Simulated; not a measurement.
# The (100) face of fcc Pt (8-atom slab): surface electronic structure, part 2 of 3

How far below the vacuum do the levels of the (100) face of fcc Pt (8-atom slab) lie, and where along the normal do they sit?

DFT, PBE, plane-wave PAW, default files, scalar-relativistic (the session's first sound run).

So far, work function, upper face (eV): step 3 (relaxation) 5.70.

### Step 4. Bands by layer (continued)

A(k,E), top over k along the path and E. Zero: Fermi level.

Ten even steps from '0' (0.03 eV⁻¹) to '9' (3.27 eV⁻¹), each cell a mean:
```
101100011000132000010001110002
520010010000113210001100100011
541111122101221211001111221012
354233597555322343444345965553
675333667547775544335446675487
367446644445555346543455444545
648435456552224567446555565522
236964545634222369533445456342
112877766633333462754466666333
321375333375334631266653334743
012164444467775412225744544677
102248644688776433354575346887
222532323445667543124433234456
013432233233555443345432333345
234483111122112544555421112221
455653111210001345443321112100
556425211223332367543342112233
554212533542112334553135345311
431111365212333211112113652123
110010111012332000001111110123
000001100111110000000101001111
000000010010000000000010100100
```
Columns: k along the path (Å⁻¹) from 0 to 6.40 (not evenly spaced); rows upwards: E (eV) from -7.7 to 1.61.

A(k,E), middle over k along the path and E. Zero: Fermi level.

Ten even steps from '_' (0.07 eV⁻¹) to '@' (5.73 eV⁻¹), each cell a mean:
```
________________________..--..____________________________::
__..____________________....--________..__________________..
##::__........::....__..........__..________..........__..::
==**::::::::::----------::::::::::::++++::::::::----------::
==++++......::====::--========**==--====++::::--++==::--====
..--==::::--====------------::::====::..--::::====--::------
--::++::..====++==----..::::::..::==....::--========----..::
--====++----++==++**--::::::....--==::....--==++==++**--::::
....--**++==++======::::--::--::==----::::--++++======::::::
::....::##==------::::--::::==--::..----::------::--::::--::
__..::..::==--==------======--==::------==------==------====
____....::++**==++##@@%%========--::==**==++****==++##@@##==
......--::--========**######**++--::::--**++==========**####
____..==----::..::--++==##%%##==--::..::==++==::..::--====%%
::::--==##--......::::--::..--==----::--====--......::::--::
..::====**::..........______..----==----==--............____
::--++**==--..................::++++==----::::..............
==++**--..--::....::....____..--++####**::::--::....::....__
****--..__::--------::..::::::==----==++==..::----::--::..::
==--......__::----::....::::==..________......------....::::
________..__..........==----..____________..__..........==--
______________..____....__________________..____..____::____
```
Columns: k along the path (Å⁻¹) from 0 to 6.40 (not evenly spaced); rows upwards: E (eV) from -7.7 to 1.61.

Peaks of A(k,E) at the labelled points: for each region the eleven nearest the zero at most, each over 6 % of that point's highest, and the highest may be left out; weight and spread sum the levels within three half widths or 0.3 eV, so near peaks share levels. Peaks of the spectral function, the first 40 of 150 rows:

| point | weight on | E (eV) | A (1/eV) | weight near the peak | rms spread of levels (eV) |
| --- | --- | --- | --- | --- | --- |
| (½,0) | total | -5.12 | 7.89 | 4 | 0.117 |
| (½,0) | total | -4.48 | 6.818 | 2 | 0 |
| (½,0) | total | -3.52 | 6.634 | 2 | 0 |
| (½,0) | total | -2.32 | 6.772 | 2 | 0 |
| (½,0) | total | -1.68 | 7.044 | 2 | 0 |
| (½,0) | total | -1.08 | 10.35 | 4 | 0.055 |
| (½,0) | total | -0.44 | 7.845 | 2 | 0 |
| (½,0) | total | -0.08 | 13.42 | 4 | 0.019 |
| (½,0) | total | 0.58 | 19.63 | 6 | 0.006 |
| (½,0) | total | 1.1 | 7.226 | 2 | 0 |
| (½,0) | top | -5.12 | 3.001 | 1.436 | 0.116 |
| (½,0) | top | -4.48 | 1.722 | 0.498 | 0 |
| (½,0) | top | -3.52 | 1.548 | 0.464 | 0 |
| (½,0) | top | -2.32 | 1.903 | 0.57 | 0 |
| (½,0) | top | -1.68 | 1.056 | 0.267 | 0 |
| (½,0) | top | -1.1 | 3.26 | 1.276 | 0.055 |
| (½,0) | top | -0.44 | 2.634 | 0.72 | 0 |
| (½,0) | top | -0.08 | 2.947 | 0.857 | 0.019 |
| (½,0) | top | 0.58 | 3.403 | 1 | 0.001 |
| (½,0) | top | 1.1 | 3.34 | 1 | 0 |
| (½,0) | middle | -5.88 | 4.929 | 1.434 | 0.014 |
| (½,0) | middle | -5.36 | 2.451 | 0.886 | 0.104 |
| (½,0) | middle | -4.48 | 2.727 | 0.816 | 0 |
| (½,0) | middle | -3.52 | 2.25 | 0.676 | 0 |
| (½,0) | middle | -2.32 | 2.372 | 0.693 | 0 |
| (½,0) | middle | -1.68 | 3.618 | 1.073 | 0 |
| (½,0) | middle | -1.06 | 2.881 | 1.077 | 0.055 |
| (½,0) | middle | -0.42 | 1.943 | 0.421 | 0 |
| (½,0) | middle | -0.08 | 5.562 | 1.689 | 0.019 |
| (½,0) | middle | 0.56 | 9.329 | 2.911 | 0.006 |
| Γ | total | -3.16 | 7.942 | 2 | 0 |
| Γ | total | -2.74 | 12.85 | 4 | 0.03 |
| Γ | total | -2.04 | 11.41 | 4 | 0.089 |
| Γ | total | -1.74 | 8.55 | 4 | 0.147 |
| Γ | total | -1.3 | 11.35 | 5 | 0.124 |
| Γ | total | -1.06 | 6.131 | 4 | 0.11 |
| Γ | total | -0.5 | 11.39 | 5 | 0.117 |
| Γ | total | 0.08 | 13.81 | 7 | 0.173 |
| Γ | total | 0.36 | 8.195 | 4 | 0.136 |
| Γ | total | 1.2 | 3.596 | 1 | 0 |

The DOS has structure finer than the step of the table below, so its rows give means over 0.5 eV, whole bins alone (the curve runs from -11.6 to 1.38 eV). Peaks (eV: height): total -3.52: 16.2, -1.93: 14.3, -1.02: 12.9, -0.03: 16.3; Pt 5d -3.52: 15.1, -1.93: 13.4, -1.02: 12.2, -0.03: 15.6; Pt 6s -6.12: 2.01, -3.52: 0.747, 1.07: 1.01; Pt 6p* -3.52: 0.351, -2.52: 0.298, -1.93: 0.337, -0.93: 0.228.

* holds the states left over by the projection beside any projected weight of its own. The DOS by E, zero at the Fermi level; means over each step; values in states/eV/cell:

| E (eV) | total | Pt 5d | Pt 6s | Pt 6p* |
| --- | --- | --- | --- | --- |
| -10.5 | 0 | 0 | 2.7e-6 | 0 |
| -10.0 | 0.0463 | 4.7e-5 | 0.0461 | 2.1e-4 |
| -9.5 | 0.256 | 0.00107 | 0.253 | 0.00183 |
| -9.0 | 0.493 | 0.00690 | 0.481 | 0.00539 |
| -8.5 | 0.697 | 0.0261 | 0.661 | 0.00997 |
| -8.0 | 0.971 | 0.0777 | 0.877 | 0.0158 |
| -7.5 | 1.38 | 0.258 | 1.10 | 0.0226 |
| -7.0 | 3.23 | 1.55 | 1.65 | 0.0360 |
| -6.5 | 6.41 | 4.43 | 1.93 | 0.0553 |
| -6.0 | 10.1 | 8.28 | 1.72 | 0.0795 |
| -5.5 | 10.4 | 9.20 | 1.07 | 0.105 |
| -5.0 | 8.42 | 7.85 | 0.448 | 0.125 |
| -4.5 | 11.3 | 10.7 | 0.386 | 0.191 |
| -4.0 | 11.2 | 10.6 | 0.499 | 0.196 |
| -3.5 | 15.3 | 14.2 | 0.706 | 0.322 |
| -3.0 | 12.9 | 12.1 | 0.593 | 0.286 |
| -2.5 | 11.1 | 10.4 | 0.437 | 0.263 |
| -2.0 | 12.6 | 11.9 | 0.507 | 0.275 |
| -1.5 | 11.2 | 10.6 | 0.392 | 0.186 |
| -1.0 | 11.9 | 11.2 | 0.479 | 0.214 |
| -0.5 | 12.3 | 11.7 | 0.495 | 0.177 |
| 0.0 | 14.3 | 13.6 | 0.587 | 0.135 |
| 0.5 | 4.80 | 3.98 | 0.640 | 0.176 |
| 1.0 | 2.72 | 1.53 | 0.868 | 0.320 |

Sums over each group's atoms; a table of it gives point samples, which can step over narrow peaks. The DOS of the group by E, zero at the Fermi level; 7 of 10 lines; values in states/eV:

| E (eV) | other layers: Pt 5d | middle: Pt 5d | layer 1: Pt 5d | layer 2: Pt 5d | layer 3: Pt 5d | other layers: Pt 6s | middle: Pt 6s |
| --- | --- | --- | --- | --- | --- | --- | --- |
| -11.57 | 0 | 0 | 0 | 0 | 0 | 0 | 0 |
| -10.97 | 0 | 0 | 0 | 0 | 0 | 0 | 0 |
| -10.57 | 0 | 0 | 0 | 0 | 0 | 0 | 0 |
| -9.97 | 6.4e-6 | 6.7e-6 | 2.6e-6 | 2.3e-6 | 0 | 0.00645 | 0.0125 |
| -9.57 | 2.7e-4 | 1.5e-4 | 8.9e-5 | 9.9e-5 | 8.3e-5 | 0.0608 | 0.118 |
| -8.97 | 0.00243 | 0.00240 | 6.6e-4 | 8.7e-4 | 9.0e-4 | 0.187 | 0.145 |
| -8.57 | 0.00730 | 0.00889 | 0.00184 | 0.00268 | 0.00278 | 0.233 | 0.191 |
| -7.97 | 0.0270 | 0.0308 | 0.00538 | 0.00929 | 0.0123 | 0.328 | 0.316 |
| -7.58 | 0.0593 | 0.0662 | 0.0105 | 0.0193 | 0.0295 | 0.359 | 0.299 |
| -6.97 | 0.455 | 0.701 | 0.0406 | 0.146 | 0.268 | 0.574 | 0.554 |
| -6.38 | 1.69 | 1.89 | 0.161 | 0.644 | 0.887 | 0.703 | 0.505 |
| -5.97 | 2.94 | 2.61 | 0.416 | 1.27 | 1.25 | 0.673 | 0.360 |
| -5.38 | 3.54 | 2.64 | 0.760 | 1.84 | 0.938 | 0.446 | 0.120 |
| -4.97 | 2.66 | 1.72 | 0.661 | 1.11 | 0.883 | 0.140 | 0.0491 |
| -4.38 | 4.19 | 3.09 | 1.21 | 1.45 | 1.54 | 0.169 | 0.0826 |
| -3.98 | 3.91 | 2.71 | 1.06 | 1.30 | 1.56 | 0.169 | 0.158 |
| -3.38 | 5.49 | 3.91 | 1.71 | 1.74 | 2.04 | 0.257 | 0.179 |
| -2.77 | 3.53 | 2.18 | 1.44 | 1.12 | 0.970 | 0.155 | 0.122 |
| -2.38 | 4.29 | 2.28 | 2.19 | 0.982 | 1.11 | 0.184 | 0.0869 |
| -1.77 | 4.41 | 2.80 | 1.82 | 1.15 | 1.45 | 0.180 | 0.0829 |
| -1.38 | 4.23 | 2.12 | 1.94 | 1.03 | 1.26 | 0.158 | 0.0687 |
| -0.78 | 4.11 | 2.00 | 1.95 | 1.33 | 0.831 | 0.201 | 0.0598 |
| -0.38 | 4.46 | 2.93 | 1.67 | 1.47 | 1.32 | 0.213 | 0.0663 |
| 0.03 | 5.67 | 3.48 | 1.83 | 1.95 | 1.88 | 0.246 | 0.113 |
| 0.23 | 3.69 | 2.35 | 1.18 | 1.26 | 1.25 | 0.282 | 0.123 |
| 0.62 | 0.698 | 0.450 | 0.264 | 0.220 | 0.214 | 0.249 | 0.102 |
| 1.23 | 0.464 | 0.338 | 0.138 | 0.169 | 0.157 | 0.370 | 0.203 |

This run's widths, added to any smearing of the DOS itself: Gaussian 0.2 eV, Lorentzian 0.1 eV. Intensity against binding energy, zero at the Fermi level; values in % of the maximum within 13 eV:

| binding energy (eV) | 21.2 eV | 150 eV | 600 eV | 1486.7 eV | 5414.7 eV |
| --- | --- | --- | --- | --- | --- |
| -1.0 | 1.20 | 1.22 | 1.20 | 1.19 | 1.19 |
| -0.5 | 2.82 | 2.86 | 2.81 | 2.80 | 2.79 |
| 0.0 | 51.9 | 52.1 | 51.7 | 51.6 | 51.4 |
| 0.5 | 80.5 | 82.1 | 79.9 | 79.5 | 79.2 |
| 1.0 | 80.6 | 83.5 | 79.7 | 78.9 | 78.5 |
| 1.5 | 75.0 | 76.6 | 74.4 | 73.9 | 73.6 |
| 2.0 | 83.8 | 85.7 | 83.2 | 82.6 | 82.3 |
| 2.5 | 75.2 | 77.5 | 74.5 | 73.8 | 73.4 |
| 3.0 | 84.2 | 85.2 | 83.9 | 83.6 | 83.5 |
| 3.5 | 97.6 | 97.1 | 97.8 | 97.9 | 98.0 |
| 4.0 | 73.0 | 72.5 | 73.1 | 73.3 | 73.3 |
| 4.5 | 74.4 | 74.1 | 74.4 | 74.5 | 74.4 |
| 5.0 | 53.9 | 54.0 | 54.1 | 54.1 | 54.2 |
| 5.5 | 61.9 | 62.7 | 62.6 | 62.6 | 63.3 |
| 6.0 | 55.4 | 56.1 | 57.0 | 57.2 | 58.7 |
| 6.5 | 30.0 | 31.4 | 31.8 | 31.9 | 33.8 |
| 7.0 | 11.5 | 13.4 | 13.0 | 12.9 | 14.6 |
| 7.5 | 2.92 | 4.56 | 3.85 | 3.74 | 4.86 |
| 8.0 | 1.32 | 2.70 | 2.06 | 1.96 | 2.87 |
| 8.5 | 0.731 | 1.77 | 1.29 | 1.21 | 1.89 |
| 9.0 | 0.459 | 1.22 | 0.866 | 0.806 | 1.31 |
| 9.5 | 0.312 | 0.696 | 0.526 | 0.497 | 0.763 |
| 10.0 | 0.227 | 0.304 | 0.271 | 0.265 | 0.319 |
| 10.5 | 0.184 | 0.200 | 0.193 | 0.192 | 0.203 |
| 11.0 | 0.156 | 0.166 | 0.162 | 0.161 | 0.168 |
| 11.5 | - | 0.141 | 0.138 | 0.138 | 0.142 |

Maxima picked by a test of local sharpness, so broad peaks and shoulders can be missing; peaks within 0.45 eV of a curve's cut are left out. Valence peaks, by row:

| photon energy (eV) | binding energy (eV) | height (% of the maximum within 13 eV) | main shell | its share (%) |
| --- | --- | --- | --- | --- |
| 21.2 | 5.35 | 63.99 | Pt 5d | 99.73 |
| 21.2 | 4.4 | 76.25 | Pt 5d | 99.84 |
| 21.2 | 3.35 | 100 | Pt 5d | 99.8 |
| 21.2 | 1.9 | 85.84 | Pt 5d | 99.8 |
| 21.2 | 1.05 | 81.38 | Pt 5d | 99.83 |
| 21.2 | 0.2 | 85.48 | Pt 5d | 99.87 |
| 150 | 5.35 | 64.66 | Pt 5d | 97 |
| 150 | 4.4 | 75.85 | Pt 5d | 98.84 |
| 150 | 3.35 | 100 | Pt 5d | 98.65 |
| 150 | 1.9 | 87.59 | Pt 5d | 98.75 |
| 150 | 1.05 | 84.17 | Pt 5d | 98.75 |
| 150 | 0.2 | 85.99 | Pt 5d | 98.89 |
| 600 | 5.75 | 62.19 | Pt 5d | 97.89 |
| 600 | 5.35 | 64.55 | Pt 5d | 98.5 |
| 600 | 4.4 | 76.27 | Pt 5d | 99.39 |
| 600 | 3.35 | 100 | Pt 5d | 99.27 |
| 600 | 1.9 | 85.23 | Pt 5d | 99.34 |
| 600 | 1.05 | 80.47 | Pt 5d | 99.34 |
| 600 | 0.2 | 85.19 | Pt 5d | 99.44 |
| 1487 | 5.75 | 62.3 | Pt 5d | 98.2 |
| 1487 | 5.35 | 64.55 | Pt 5d | 98.73 |
| 1487 | 4.4 | 76.36 | Pt 5d | 99.47 |
| 1487 | 3.35 | 100 | Pt 5d | 99.36 |
| 1487 | 1.9 | 84.72 | Pt 5d | 99.43 |
| 1487 | 1.05 | 79.67 | Pt 5d | 99.43 |
| 1487 | 0.2 | 85.01 | Pt 5d | 99.52 |
| 5415 | 5.75 | 63.3 | Pt 5d | 96.1 |
| 5415 | 5.35 | 65.08 | Pt 5d | 97.23 |
| 5415 | 4.4 | 76.29 | Pt 5d | 98.84 |
| 5415 | 3.35 | 100 | Pt 5d | 98.6 |
| 5415 | 1.9 | 84.4 | Pt 5d | 98.75 |
| 5415 | 1.05 | 79.21 | Pt 5d | 98.74 |
| 5415 | 0.2 | 84.75 | Pt 5d | 98.95 |

The planar mean, electrostatic potential oscillates, so the rows of the table below give means over windows of 1.93 Å about each position, cut where the curve ends. Its maxima inside the range that stand out by 2 % of the span (Å: eV): 7.4: -2.81, 9.4: -2.32, 11.4: -2.39, 13.4: -2.98, 15.3: -2.39, 17.4: -2.32, 19.3: -2.81. Its minima: 6.4: -20.0, 8.3: -20.3, 10.4: -20.4, 12.3: -20.3, 14.4: -20.3, 16.3: -20.4, 18.4: -20.3, 20.3: -20.0.

From the Fermi level. Planar mean, electrostatic potential against z; means over each step:

z (Å), planar mean, electrostatic potential (eV) and a bar from the least value:
```
     0.96        5.7 ##############################
     2.90        5.7 ##############################
     4.83        3.2 ##########################
     6.76      -11.7 #
     8.69      -12.0 #
    10.62      -12.0 
    12.55      -12.3 
    14.48      -12.2 
    16.41      -12.2 
    18.34      -12.2 
    20.27      -11.5 #
    22.20        4.6 ############################
    24.13        5.7 ##############################
    26.06        5.7 ##############################
```

Shapes are the site's partial DOS without matrix elements, which overweights lines from ligand s bands. Intensity, Pt L-beta5 against emission energy less the core level's binding energy, zero at the Fermi level; read off at these points:

| emission energy less the core level's binding energy (eV) | intensity, Pt L-beta5 (% of the unpolarised maximum) |
| --- | --- |
| -11.5 | 14.2 |
| -11.0 | 16.1 |
| -10.5 | 18.4 |
| -10.0 | 21.1 |
| -9.5 | 24.5 |
| -9.0 | 28.5 |
| -8.5 | 33.5 |
| -8.0 | 39.4 |
| -7.5 | 46.4 |
| -7.0 | 54.2 |
| -6.5 | 62.5 |
| -6.0 | 70.9 |
| -5.5 | 78.8 |
| -5.0 | 85.9 |
| -4.5 | 91.8 |
| -4.0 | 96.2 |
| -3.5 | 99.0 |
| -3.0 | 100.0 |
| -2.5 | 99.1 |
| -2.0 | 96.4 |
| -1.5 | 91.9 |
| -1.0 | 85.7 |
| -0.5 | 77.9 |
| 0.0 | 69.0 |
| 0.5 | 59.8 |
| 1.0 | 51.0 |

Sums over each group's atoms; left-over states aren't shared out by site. Site centres, by row:

| group | element | shell | occupied states | centre of occupied part (eV) | centre up to the window's top (eV) |
| --- | --- | --- | --- | --- | --- |
| layer 1 | Pt | 6s | 0.9664 | -4.231 | -3.332 |
| layer 1 | Pt | 5d | 8.931 | -2.514 | -2.288 |
| layer 2 | Pt | 6s | 0.9138 | -5.964 | -5.121 |
| layer 2 | Pt | 5d | 8.879 | -3.292 | -2.997 |
| layer 3 | Pt | 6s | 0.9347 | -5.847 | -5.136 |
| layer 3 | Pt | 5d | 8.884 | -3.282 | -2.995 |
| middle | Pt | 6s | 1.865 | -5.907 | -5.196 |
| middle | Pt | 5d | 17.78 | -3.314 | -3.029 |
| other layers | Pt | 6s | 2.815 | -5.33 | -4.48 |
| other layers | Pt | 5d | 26.69 | -3.028 | -2.76 |

Shapes are the site's partial DOS without matrix elements, which overweights lines from ligand s bands. Emission peaks, by row:

| line | energy (eV) | height (%) |
| --- | --- | --- |
| Pt L-beta5 | -3 | 100 |

Recipe: projected DOS times atomic cross section and asymmetry factor (unpolarised light, 54.7° from the beam), occupied states only, Fermi edge at 300 K, a Lorentzian width of 0.1 eV growing by 0 eV per eV of binding energy, and a resolution of 0.2 eV. Each atom is damped by exp[−depth/(λ cos θ)], θ = 0° from the normal, λ from the universal curve. Curves are cut 10 eV under the photon energy, above any shell that the free atom's threshold puts out of reach, or at the lower edge of the window: 11.2 eV at 21.2 eV, 11.7 eV at 150 eV, 11.7 eV at 600 eV, 11.7 eV at 1486.7 eV and 11.7 eV at 5414.7 eV. A star in tables and legends marks shells that hold the states left over by the projection (1.4 % of the filled ones), a stand-in for orbitals that the files don't project on. Matrix elements of the solid and inelastic losses aren't modelled, nor non-dipole terms, which matter above 3 keV.

Share of each shell in the spectrum's area (%), by photon energy:

| shell | 21.2 eV | 150 eV | 600 eV | 1486.7 eV | 5414.7 eV |
| --- | --- | --- | --- | --- | --- |
| Pt 6s | 0.2 | 2.7 | 1.4 | 1.2 | 2.7 |
| Pt 5d | 99.7 | 97.2 | 98.5 | 98.7 | 97.1 |

Cross sections used, in Mb an electron:

| shell | 21.2 eV | 150 eV | 600 eV | 1486.7 eV | 5414.7 eV |
| --- | --- | --- | --- | --- | --- |
| Pt 6s | 0.067 | 0.0059 | 0.0011 | 2.6e-4 | 2.9e-5 |
| Pt 5d | 3.6 | 0.023 | 0.0076 | 0.0022 | 1.1e-4 |

Regions along c: top from 17.4 to 24.3 Å, middle from 10.4 to 16.3 Å.

States with weight above 0.08 nearest the zero at (½,0) of the zone, within the window kept, -7.9 to 1.6 eV (levels that the program groups as degenerate share a row):

| E (eV) | weight, total | weight, top | weight, middle |
| --- | --- | --- | --- |
| -1.69 | 2.00 | 0.27 | 1.07 |
| -1.15 | 2.00 | 0.67 | 0.50 |
| -1.03 | 2.00 | 0.61 | 0.57 |
| -0.43 | 2.00 | 0.72 | 0.42 |
| -0.09 | 2.00 | 0.41 | 0.86 |
| -0.06 | 2.00 | 0.44 | 0.83 |
| 0.56 | 2.00 | 0.00 | 1.99 |
| 0.58 | 2.00 | 0.99 | 0.01 |
| 0.58 | 2.00 | 0.00 | 0.91 |
| 1.10 | 2.00 | 1.00 | 0.00 |

States with weight above 0.08 nearest the zero at Γ of the zone, within the window kept, -7.9 to 1.6 eV (levels that the program groups as degenerate share a row):

| E (eV) | weight, total | weight, top | weight, middle |
| --- | --- | --- | --- |
| -1.04 | 1.00 | 0.32 | 0.32 |
| -0.72 | 1.00 | 0.24 | 0.39 |
| -0.52 | 2.00 | 0.57 | 0.78 |
| -0.45 | 1.00 | 0.15 | 0.39 |
| -0.36 | 1.00 | 0.25 | 0.45 |
| -0.14 | 1.00 | 0.10 | 0.68 |
| 0.06 | 2.00 | 0.78 | 0.26 |
| 0.10 | 1.00 | 0.46 | 0.04 |
| 0.12 | 1.00 | 0.41 | 0.12 |
| 0.38 | 2.00 | 0.41 | 0.90 |

States with weight above 0.08 nearest the zero at (0,½) of the zone, within the window kept, -7.9 to 1.6 eV (levels that the program groups as degenerate share a row):

| E (eV) | weight, total | weight, top | weight, middle |
| --- | --- | --- | --- |
| -2.81 | 2.00 | 0.62 | 0.53 |
| -2.24 | 2.00 | 0.61 | 0.53 |
| -1.77 | 2.00 | 0.53 | 0.78 |
| -1.29 | 2.00 | 0.29 | 0.95 |
| -0.68 | 2.00 | 0.55 | 0.76 |
| -0.44 | 2.00 | 0.55 | 0.63 |
| -0.26 | 2.00 | 0.69 | 0.45 |
| -0.02 | 2.00 | 0.55 | 0.66 |
| 0.53 | 2.00 | 0.50 | 0.66 |
| 1.43 | 2.00 | 0.47 | 0.99 |

States with weight above 0.08 nearest the zero at (½,½) of the zone, within the window kept, -7.9 to 1.6 eV (levels that the program groups as degenerate share a row):

| E (eV) | weight, total | weight, top | weight, middle |
| --- | --- | --- | --- |
| -2.81 | 2.00 | 0.62 | 0.53 |
| -2.24 | 2.00 | 0.61 | 0.53 |
| -1.77 | 2.00 | 0.53 | 0.78 |
| -1.29 | 2.00 | 0.29 | 0.95 |
| -0.68 | 2.00 | 0.55 | 0.76 |
| -0.44 | 2.00 | 0.55 | 0.63 |
| -0.26 | 2.00 | 0.69 | 0.45 |
| -0.02 | 2.00 | 0.55 | 0.66 |
| 0.53 | 2.00 | 0.50 | 0.66 |
| 1.43 | 2.00 | 0.47 | 0.99 |

The largest force component on a free atom is 0.031 eV/Å, a little over the usual target of 0.03 eV/Å. At the Fermi level the DOS is 16.00 states/eV a cell, and on the broadened curves Pt 5d holds 96 % of the total there.

The run (SCF, states at listed k-points and DOS, PBE, Pt, 8 atoms, k-mesh 18×18×1, cutoff 420 eV) took 31 s on 4 threads of Arm Neoverse V1, shared host.

(Part 2 of 3 ends here.)

[Logs are printed without paths, hosts, clocks, repeated set-up lines and the standing remarks that a program may print on its own settings, such as how far it seeks lower states.]

[Hosts, paths, dates, database ids (printed as entryN), source tags and the programs' standing remarks are cut or masked in the printed files.]

[Maps of the electrostatic potential energy from the program leave out the sawtooth potential of an applied field or a dipole correction, so their vacuum need not be flat; work functions include it.]
